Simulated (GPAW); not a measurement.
# TlSbTe2: convergence and level of theory in optics

How far do the settings move the optical read-outs of TlSbTe2?

Method: DFT, PBE, plane-wave PAW (GPAW data sets), scalar-relativistic, RPA, optical limit, in GPAW 26.7.0.

## 1. The structure

The structure is trigonal, space group R-3m (No. 166). The conventional cell has a = 4.425 Å, b = 4.425 Å, c = 23.303 Å, α = 90.00°, β = 90.00°, γ = 120.00°. Nearest to Tl lie 6 Te at 3.31 Å. Nearest to Te lie 3 Sb at 3.11 Å and 3 Tl at 3.31 Å. Nearest to Sb lie 6 Te at 3.11 Å. Farther neighbours and most contacts between anions are not listed.

## 2. Ground state

First the ground state: is it a metal or has it a gap?

This step: DFT, PBE, plane-wave PAW (GPAW data sets), scalar-relativistic, ground state (GPAW 26.7.0).

gs.py

```python
from ase import Atoms
from ase.dft.bandgap import bandgap
from gpaw import GPAW, PW, FermiDirac

atoms = Atoms(['Tl', 'Te', 'Te', 'Sb'],
              cell=[[2.21250000, 1.27738747, 7.76766667],
                    [-2.21250000, 1.27738747, 7.76766667],
                    [0.00000000, -2.55477494, 7.76766667]],
              scaled_positions=[[0.00000000, 0.00000000, 0.00000000],
                                [0.75700000, 0.75700000, 0.75700000],
                                [0.24300000, 0.24300000, 0.24300000],
                                [0.50000000, 0.50000000, 0.50000000]],
              pbc=[True, True, True])
atoms.calc = GPAW(mode=PW(400), xc='PBE', kpts={'size': (6, 6, 6), 'gamma': True},
                  occupations=FermiDirac(0.05), maxiter=150, txt='gs.txt')
print('energy (eV)', atoms.get_potential_energy())
print('Fermi level (eV)', atoms.calc.get_fermi_level())
print('valence electrons', atoms.calc.get_number_of_electrons())
print('gap (eV)', bandgap(atoms.calc, output=None)[0])
print('direct gap (eV)', bandgap(atoms.calc, direct=True, output=None)[0])
atoms.calc.write('gs.gpw')
```

On the command line:

```bash
> OMP_NUM_THREADS=1 python gs.py
```

Numbers of over 12 decimals in the logs are rounded to 6 here.

What it wrote:

```text
__  _  _
 | _ |_)|_||  |
 |__||  | ||/\| - 26.7.0

Versions:
  Python: 3.12.14
  ASE:    3.29.0
  Numpy:  2.5.5
  Scipy:  1.18.1
  Libxc:  7.0.0

Input parameters:
  mode=PW(ecut=400.0),
  kpts=MonkhorstPack(size=(6, 6, 6), gamma=True),
  maxiter=150,
  occupations=Occupations(name='fermi-dirac', width=0.05, fixmagmom=False),
  xc=XC(name='PBE')

Diagonalizing LCAO Hamiltonian
Converting LCAO to pw mode

       Te

[...]
| band index |      eig [eV] | occ [0-2] |
|          0 |       -23.715 |     2.000 |
|        ... |               |           |
|         11 |        -5.263 |     2.000 |
|         12 |        -2.682 |     2.000 |
[...]
|         24 |        10.350 |     0.000 |
|         25 |        10.350 |     0.000 |

No gap
No difference between direct/indirect transitions

--- standard output ---
energy (eV) -13.919511
Fermi level (eV) 6.037146
valence electrons 40.0
gap (eV) 0.0
direct gap (eV) 0.0
[key lines of the parts left out:]
Converged in 9 steps
Free energy:     -13.920148
dipole moment: (-0.000000, -0.000000, -96.551760)  # |e|*Ang
```

Wall time 2.6 min (1 thread of Arm Neoverse N1, shared host); peak memory 0.27 GiB.

Numbers from this step:

| Item | Value |
| --- | --- |
| energy | -13.92 eV |
| Fermi energy | 6.037 eV |
| electrons | 40 |

There are states at the Fermi level within the smearing, so the occupations stay smeared and the carriers get a Drude term.

## 3. Bands for the response

At the fixed density, many empty bands are solved on the mesh of the response, since the spectrum sums over them.

This step: DFT, PBE, plane-wave PAW (GPAW data sets), scalar-relativistic, bands at fixed density (GPAW 26.7.0).

nscf.py

```python
from ase.dft.bandgap import bandgap
from gpaw import GPAW, FermiDirac

calc = GPAW('gs.gpw').fixed_density(kpts={'size': (8, 8, 8), 'gamma': True}, nbands=46, convergence={'bands': 40},
                                    occupations=FermiDirac(0.05), txt='nscf.txt')
print('gap (eV)', bandgap(calc, output=None)[0])
print('direct gap (eV)', bandgap(calc, direct=True, output=None)[0])
calc.write('full.gpw', mode='all')
```

On the command line:

```bash
> OMP_NUM_THREADS=1 python nscf.py
```

What it wrote:

```text
Diagonalizing LCAO Hamiltonian
Converting LCAO to pw mode
convergence criteria:
- Maximum integral of absolute [eigenst]ate change: 4e-08 eV^2 / valence electron
maximum number of iterations: 150

SCF iterations
|iter     |      energy | eigst |  dens |
|iter:   1||             | +2.93 |       |
|iter:   2||             | +1.79 |       |
|iter:   3||             | +1.14 |       |
[...]
|iter:  16||             | -6.71 |       |
|iter:  17||             | -7.20 |       |
|iter:  18||             | -7.64c|       |
SCF steps: 18
  __  _  _
 | _ |_)|_||  |
 |__||  | ||/\| - 26.7.0

Versions:
  Python: 3.12.14
  ASE:    3.29.0
  Numpy:  2.5.5
  Scipy:  1.18.1
  Libxc:  7.0.0

Input parameters:
  mode=PW(ecut=400.0),
  convergence={'bands': 40},
  gpts=array([40, 40, 40]),
  kpts=MonkhorstPack(size=(8, 8, 8), gamma=True),
  maxiter=150,
  nbands=46,
  occupations=Occupations(name='fermi-dirac', width=0.05, fixmagmom=False),
  parallel={},
  xc=XC(name='PBE')

--- standard output ---
gap (eV) 0.0
direct gap (eV) 0.0
```

The job ended after 15 min (1 thread; peak memory 0.39 GiB).

## 4. Dielectric function, RPA

Local fields let the induced charge screen the field inside the cell, which as a rule lowers ε, most along directions where the density is uneven.

This step: DFT, PBE, plane-wave PAW (GPAW data sets), scalar-relativistic, RPA, optical limit (GPAW 26.7.0).

df.py

```python
from gpaw.response.df import DielectricFunction

df = DielectricFunction('full.gpw', frequencies={'type': 'nonlinear', 'domega0': 0.03, 'omega2': 8},
                        ecut=30,
                        eta=0.1,
                        nbands=40,
                        rate=0.1,
                        txt='df.txt')
for direction in ['x', 'z']:
    df.get_dielectric_function(xc='RPA', direction=direction, filename=f'df_{direction}.csv')
```

On the command line:

```bash
> OMP_NUM_THREADS=1 python df.py
```

What it wrote:

```text
Using integrator: PointIntegrator
NonLinearFrequencyDescriptor(from 0.000 to 43.870 eV, 448 points)
Nonperiodic BCs:  [False False False]
Using integrator: PointIntegrator
NonLinearFrequencyDescriptor(from 0.000 to 43.870 eV, 448 points)
Nonperiodic BCs:  [False False False]
Using integrator: PointIntegrator

Calculating chi0 body with:
    Ground state adapter containing:
    Number of spins: 1
    Number of kpoints: 512
    Number of irreducible kpoints: 65
    Number of completely occupied states: 19
    Number of partially occupied states: 23

[...]
Integral kind: spectral function wings

Calculating drude chi0 with:
    Number of frequency points:448
    Plasma frequency decay rate: 0.1 eV

    Ground state adapter containing:
    Number of spins: 1
    Number of kpoints: 512
    Number of irreducible kpoints: 65
    Number of completely occupied states: 19
    Number of partially occupied states: 23

Symmetries of q_c:
    Direct symmetries (Uq -> q): 12
    Indirect symmetries (TUq -> q): 0
In total 12 allowed symmetries.

65 groups of equivalent kpoints. 87.3046875% reduction.

Integral kind: intraband
Plasma frequency:
[[0.1 +0.j 0.  +0.j 0.  +0.j]
 [0.  +0.j 0.1 +0.j 0.  +0.j]
 [0.  +0.j 0.  +0.j 0.25+0.j]]
```

The job ended after 3 min (1 thread; peak memory 0.44 GiB).

Sum at mesh points, not converged in k. Table of Im ε by photon energy; read off at these points:

| photon energy (eV) | E ∥ x | E ∥ z |
| --- | --- | --- |
| 0.500 | 7.01 | 5.89 |
| 0.750 | 8.81 | 28.0 |
| 1.000 | 21.2 | 21.2 |
| 1.250 | 35.5 | 32.2 |
| 1.500 | 65.7 | 58.1 |
| 1.591 | 79.9 | 72.8 |
| 1.750 | 62.4 | 46.2 |
| 2.000 | 48.4 | 35.7 |
| 2.250 | 30.5 | 39.7 |
| 2.500 | 20.9 | 25.7 |
| 2.750 | 12.2 | 16.2 |
| 3.000 | 9.45 | 10.6 |
| 3.250 | 7.34 | 8.76 |
| 3.500 | 5.60 | 6.58 |
| 3.750 | 3.85 | 4.76 |
| 4.000 | 3.10 | 4.05 |
| 4.250 | 2.89 | 3.87 |
| 4.500 | 2.70 | 3.43 |
| 4.750 | 2.90 | 3.12 |
| 5.000 | 2.39 | 2.68 |
| 5.250 | 2.52 | 2.94 |
| 5.500 | 2.84 | 3.55 |
| 5.750 | 2.15 | 2.67 |
| 6.000 | 2.17 | 2.83 |
| 6.250 | 2.03 | 2.22 |
| 6.500 | 2.98 | 3.19 |
| 6.750 | 3.60 | 3.51 |
| 7.000 | 3.01 | 3.29 |
| 7.250 | 3.40 | 3.13 |
| 7.500 | 2.89 | 2.67 |
| 7.750 | 2.98 | 2.79 |
| 8.000 | 2.99 | 2.63 |
| 8.250 | 2.17 | 2.02 |
| 8.500 | 1.91 | 1.62 |
| 8.750 | 1.58 | 1.38 |
| 9.000 | 1.49 | 1.23 |
| 9.250 | 1.40 | 1.22 |
| 9.500 | 1.34 | 1.22 |
| 9.750 | 1.22 | 1.09 |
| 10.000 | 1.26 | 1.08 |
| 10.250 | 1.29 | 1.10 |
| 10.500 | 1.31 | 1.04 |

The Im ε (E ∥ x) has its highest peak at 1.59 eV.

## 5. Broadening, 0.3 eV

Only the lines' width or shape changes, not the transitions.

df.py

```python
from gpaw.response.df import DielectricFunction

df = DielectricFunction('full.gpw', frequencies={'type': 'nonlinear', 'domega0': 0.03, 'omega2': 8},
                        ecut=30,
                        eta=0.3,
                        nbands=40,
                        rate=0.1,
                        txt='df.txt')
for direction in ['x']:
    df.get_dielectric_function(xc='RPA', direction=direction, filename=f'df_{direction}.csv')
```

On the command line:

```bash
> OMP_NUM_THREADS=1 python df.py
```

What it wrote:

```text
Using integrator: PointIntegrator
NonLinearFrequencyDescriptor(from 0.000 to 43.870 eV, 448 points)
Nonperiodic BCs:  [False False False]
Using integrator: PointIntegrator
NonLinearFrequencyDescriptor(from 0.000 to 43.870 eV, 448 points)
Nonperiodic BCs:  [False False False]
Using integrator: PointIntegrator

Calculating chi0 body with:
    Ground state adapter containing:
    Number of spins: 1
    Number of kpoints: 512
    Number of irreducible kpoints: 65
    Number of completely occupied states: 19
    Number of partially occupied states: 23

[...]
Integral kind: spectral function wings

Calculating drude chi0 with:
    Number of frequency points:448
    Plasma frequency decay rate: 0.1 eV

    Ground state adapter containing:
    Number of spins: 1
    Number of kpoints: 512
    Number of irreducible kpoints: 65
    Number of completely occupied states: 19
    Number of partially occupied states: 23

Symmetries of q_c:
    Direct symmetries (Uq -> q): 12
    Indirect symmetries (TUq -> q): 0
In total 12 allowed symmetries.

65 groups of equivalent kpoints. 87.3046875% reduction.

Integral kind: intraband
Plasma frequency:
[[0.1 +0.j 0.  +0.j 0.  +0.j]
 [0.  +0.j 0.1 +0.j 0.  +0.j]
 [0.  +0.j 0.  +0.j 0.25+0.j]]
```

Wall time 3 min (1 thread); peak memory 0.44 GiB.

The runs together. Im ε against photon energy; read off at these points:

| photon energy (eV) | base run | broadening, 0.3 eV |
| --- | --- | --- |
| 0.500 | 7.01 | 7.39 |
| 0.750 | 8.81 | 12.4 |
| 1.000 | 21.2 | 21.1 |
| 1.250 | 35.5 | 33.5 |
| 1.500 | 65.7 | 46.9 |
| 1.591 | 79.9 | 49.4 |
| 1.626 | 79.6 | 49.6 |
| 1.750 | 62.4 | 48.0 |
| 2.000 | 48.4 | 39.6 |
| 2.250 | 30.5 | 29.6 |
| 2.500 | 20.9 | 21.1 |
| 2.750 | 12.2 | 14.8 |
| 3.000 | 9.45 | 11.1 |
| 3.250 | 7.34 | 8.63 |
| 3.500 | 5.60 | 6.74 |
| 3.750 | 3.85 | 5.23 |
| 4.000 | 3.10 | 4.26 |
| 4.250 | 2.89 | 3.70 |
| 4.500 | 2.70 | 3.39 |
| 4.750 | 2.90 | 3.19 |
| 5.000 | 2.39 | 2.94 |
| 5.250 | 2.52 | 2.86 |
| 5.500 | 2.84 | 2.80 |
| 5.750 | 2.15 | 2.58 |
| 6.000 | 2.17 | 2.47 |
| 6.250 | 2.03 | 2.53 |
| 6.500 | 2.98 | 2.90 |
| 6.750 | 3.60 | 3.14 |
| 7.000 | 3.01 | 3.09 |
| 7.250 | 3.40 | 3.07 |
| 7.500 | 2.89 | 2.91 |
| 7.750 | 2.98 | 2.83 |
| 8.000 | 2.99 | 2.65 |
| 8.250 | 2.17 | 2.28 |
| 8.500 | 1.91 | 1.99 |
| 8.750 | 1.58 | 1.76 |
| 9.000 | 1.49 | 1.61 |
| 9.250 | 1.40 | 1.49 |
| 9.500 | 1.34 | 1.41 |
| 9.750 | 1.22 | 1.33 |
| 10.000 | 1.26 | 1.30 |
| 10.250 | 1.29 | 1.29 |
| 10.500 | 1.31 | 1.26 |

The Im ε (base run) has its highest peak at 1.59 eV.

## 6. One more variant

In this try the input is made faulty on purpose, to show what that does.

Edit df.py of step 5 so:

```diff
@@ -3,4 +3,4 @@
 df = DielectricFunction('full.gpw', frequencies={'type': 'nonlinear', 'domega0': 0.03, 'omega2': 8},
-                        ecut=30,
-                        eta=0.3,
+                        ecut=1,
+                        eta=0.1,
                         nbands=40,
```

On the command line:

```bash
> OMP_NUM_THREADS=1 python df.py
```

What it wrote:

```text
Using integrator: PointIntegrator
NonLinearFrequencyDescriptor(from 0.000 to 43.870 eV, 448 points)
Nonperiodic BCs:  [False False False]
Using integrator: PointIntegrator
NonLinearFrequencyDescriptor(from 0.000 to 43.870 eV, 448 points)
Nonperiodic BCs:  [False False False]
Using integrator: PointIntegrator

Calculating chi0 body with:
    Ground state adapter containing:
    Number of spins: 1
    Number of kpoints: 512
    Number of irreducible kpoints: 65
    Number of completely occupied states: 19
    Number of partially occupied states: 23

    Linear response parametrization:
    q_c: [0.0, 0.0, 0.0]
    Number of frequency points: 448
    Planewave cutoff: 1.0
    Number of bands: 40
    Number of planewaves: 1
    Broadening (eta): 0.1

Integrating chi0 body.

Symmetries of q_c:
    Direct symmetries (Uq -> q): 12
    Indirect symmetries (TUq -> q): 0
In total 12 allowed symmetries.

65 groups of equivalent kpoints. 87.3046875% reduction.

Integral kind: spectral function

Calculating chi0 optical extensions with:
    Ground state adapter containing:
    Number of spins: 1
    Number of kpoints: 512
    Number of irreducible kpoints: 65
    Number of completely occupied states: 19
    Number of partially occupied states: 23

    Linear response parametrization:
    Number of frequency points: 448
    Planewave cutoff: 1.0
    Number of bands: 40
    Number of planewaves: 1
    Broadening (eta): 0.1
Integrating chi0 head and wings.

Symmetries of q_c:
    Direct symmetries (Uq -> q): 12
    Indirect symmetries (TUq -> q): 0
In total 12 allowed symmetries.

65 groups of equivalent kpoints. 87.3046875% reduction.

Integral kind: spectral function wings

Calculating drude chi0 with:
    Number of frequency points:448
    Plasma frequency decay rate: 0.1 eV

    Ground state adapter containing:
    Number of spins: 1
    Number of kpoints: 512
    Number of irreducible kpoints: 65
    Number of completely occupied states: 19
    Number of partially occupied states: 23

Symmetries of q_c:
    Direct symmetries (Uq -> q): 12
    Indirect symmetries (TUq -> q): 0
In total 12 allowed symmetries.

65 groups of equivalent kpoints. 87.3046875% reduction.

Integral kind: intraband
Plasma frequency:
[[0.1 +0.j 0.  +0.j 0.  +0.j]
 [0.  +0.j 0.1 +0.j 0.  +0.j]
 [0.  +0.j 0.  +0.j 0.25+0.j]]
```

Run time: 2.9 min. Hardware: 1 thread; peak memory 0.42 GiB.

The run finished. A setting was moved off its sound value on purpose, so it serves as a test and not as the result.

The fault put into the input: a local-field cutoff so low that hardly any G vector is left.

The cure is to go back to the base run's input.

The runs together. The Im ε by photon energy; read off at these points:

| photon energy (eV) | sound run | this run |
| --- | --- | --- |
| 0.500 | 7.01 | 7.25 |
| 0.750 | 8.81 | 9.29 |
| 1.000 | 21.2 | 23.0 |
| 1.250 | 35.5 | 38.5 |
| 1.500 | 65.7 | 71.4 |
| 1.591 | 79.9 | 85.4 |
| 1.750 | 62.4 | 65.0 |
| 2.000 | 48.4 | 50.2 |
| 2.250 | 30.5 | 30.8 |
| 2.500 | 20.9 | 20.7 |
| 2.750 | 12.2 | 12.2 |
| 3.000 | 9.45 | 9.52 |
| 3.250 | 7.34 | 7.23 |
| 3.500 | 5.60 | 5.42 |
| 3.750 | 3.85 | 3.80 |
| 4.000 | 3.10 | 3.08 |
| 4.250 | 2.89 | 3.00 |
| 4.500 | 2.70 | 3.00 |
| 4.750 | 2.90 | 3.29 |
| 5.000 | 2.39 | 2.83 |
| 5.250 | 2.52 | 3.10 |
| 5.500 | 2.84 | 3.48 |
| 5.750 | 2.15 | 2.80 |
| 6.000 | 2.17 | 3.05 |
| 6.250 | 2.03 | 3.16 |
| 6.500 | 2.98 | 5.26 |
| 6.750 | 3.60 | 5.28 |
| 7.000 | 3.01 | 4.68 |
| 7.250 | 3.40 | 4.52 |
| 7.500 | 2.89 | 3.76 |
| 7.750 | 2.98 | 3.71 |
| 8.000 | 2.99 | 3.02 |
| 8.250 | 2.17 | 2.21 |
| 8.500 | 1.91 | 2.01 |
| 8.750 | 1.58 | 1.75 |
| 9.000 | 1.49 | 1.62 |
| 9.250 | 1.40 | 1.66 |
| 9.500 | 1.34 | 1.76 |
| 9.750 | 1.22 | 1.65 |
| 10.000 | 1.26 | 1.55 |
| 10.250 | 1.29 | 1.41 |
| 10.500 | 1.31 | 1.22 |

## 7. ALDA kernel

ALDA on top of RPA lets exchange and correlation respond too.

This step: DFT, PBE, plane-wave PAW (GPAW data sets), scalar-relativistic, linear-response TDDFT with the ALDA kernel, optical limit (GPAW 26.7.0).

df.py

```python
from gpaw.response.df import DielectricFunction

df = DielectricFunction('full.gpw', frequencies={'type': 'nonlinear', 'domega0': 0.03, 'omega2': 8},
                        ecut=30,
                        eta=0.1,
                        nbands=40,
                        rate=0.1,
                        txt='df.txt')
for direction in ['x']:
    df.get_dielectric_function(xc='ALDA', direction=direction, filename=f'df_{direction}.csv')
```

On the command line:

```bash
> OMP_NUM_THREADS=1 python df.py
```

What it wrote:

```text
Using integrator: PointIntegrator
NonLinearFrequencyDescriptor(from 0.000 to 43.870 eV, 448 points)
Nonperiodic BCs:  [False False False]
Using integrator: PointIntegrator
NonLinearFrequencyDescriptor(from 0.000 to 43.870 eV, 448 points)
Nonperiodic BCs:  [False False False]
Using integrator: PointIntegrator

Calculating chi0 body with:
    Ground state adapter containing:
    Number of spins: 1
    Number of kpoints: 512
    Number of irreducible kpoints: 65
    Number of completely occupied states: 19
    Number of partially occupied states: 23

[...]
Integral kind: spectral function wings

Calculating drude chi0 with:
    Number of frequency points:448
    Plasma frequency decay rate: 0.1 eV

    Ground state adapter containing:
    Number of spins: 1
    Number of kpoints: 512
    Number of irreducible kpoints: 65
    Number of completely occupied states: 19
    Number of partially occupied states: 23

Symmetries of q_c:
    Direct symmetries (Uq -> q): 12
    Indirect symmetries (TUq -> q): 0
In total 12 allowed symmetries.

65 groups of equivalent kpoints. 87.3046875% reduction.

Integral kind: intraband
Plasma frequency:
[[0.1 +0.j 0.  +0.j 0.  +0.j]
 [0.  +0.j 0.1 +0.j 0.  +0.j]
 [0.  +0.j 0.  +0.j 0.25+0.j]]
```

Run time: 3.1 min. Hardware: 1 thread; peak memory 0.79 GiB.

The runs together. The Im ε by photon energy; read off at these points:

| photon energy (eV) | base run | ALDA kernel |
| --- | --- | --- |
| 0.500 | 7.01 | 7.16 |
| 0.750 | 8.81 | 9.07 |
| 1.000 | 21.2 | 22.1 |
| 1.250 | 35.5 | 37.1 |
| 1.500 | 65.7 | 68.5 |
| 1.591 | 79.9 | 82.6 |
| 1.750 | 62.4 | 63.4 |
| 2.000 | 48.4 | 48.9 |
| 2.250 | 30.5 | 30.3 |
| 2.500 | 20.9 | 20.6 |
| 2.750 | 12.2 | 12.1 |
| 3.000 | 9.45 | 9.34 |
| 3.250 | 7.34 | 7.18 |
| 3.500 | 5.60 | 5.42 |
| 3.750 | 3.85 | 3.75 |
| 4.000 | 3.10 | 3.03 |
| 4.250 | 2.89 | 2.85 |
| 4.500 | 2.70 | 2.74 |
| 4.750 | 2.90 | 2.98 |
| 5.000 | 2.39 | 2.50 |
| 5.250 | 2.52 | 2.68 |
| 5.500 | 2.84 | 3.04 |
| 5.750 | 2.15 | 2.34 |
| 6.000 | 2.17 | 2.43 |
| 6.250 | 2.03 | 2.35 |
| 6.500 | 2.98 | 3.62 |
| 6.750 | 3.60 | 4.15 |
| 7.000 | 3.01 | 3.51 |
| 7.250 | 3.40 | 3.84 |
| 7.500 | 2.89 | 3.25 |
| 7.750 | 2.98 | 3.30 |
| 8.000 | 2.99 | 3.09 |
| 8.250 | 2.17 | 2.23 |
| 8.500 | 1.91 | 1.98 |
| 8.750 | 1.58 | 1.65 |
| 9.000 | 1.49 | 1.54 |
| 9.250 | 1.40 | 1.49 |
| 9.500 | 1.34 | 1.47 |
| 9.750 | 1.22 | 1.37 |
| 10.000 | 1.26 | 1.44 |
| 10.250 | 1.29 | 1.43 |
| 10.500 | 1.31 | 1.37 |

The Im ε (base run) has its highest peak at 1.59 eV.

## 8. Summary of results

What this shows: The carriers' damping of 0.1 eV is typed, not computed; it shapes the response at the lowest energies. Spin-orbit coupling is left out although heavy atoms are present. The curves end at 11 eV, about where the summed bands run out. GPAW's carrier term has the form −ωp²/(ω + i·rate)², which damps like twice the rate and fails at low energy, so the curves leave the lowest energies out. In the base run the sum runs over mesh points 0.21 Å⁻¹ apart with no interpolation, so peaks are partly noise of the mesh, and the Drude plasma energy, a sum over the Fermi surface, isn't converged.

[Machine, clock and banner lines and Python warnings are left out of the logs.]

[Logs are printed without paths, hosts, clocks, repeated set-up lines and the standing remarks that a program may print on its own settings, such as how far it seeks lower states.]

[Hosts, paths, dates, database ids (printed as entryN), source tags and the programs' standing remarks are cut or masked in the printed files.]
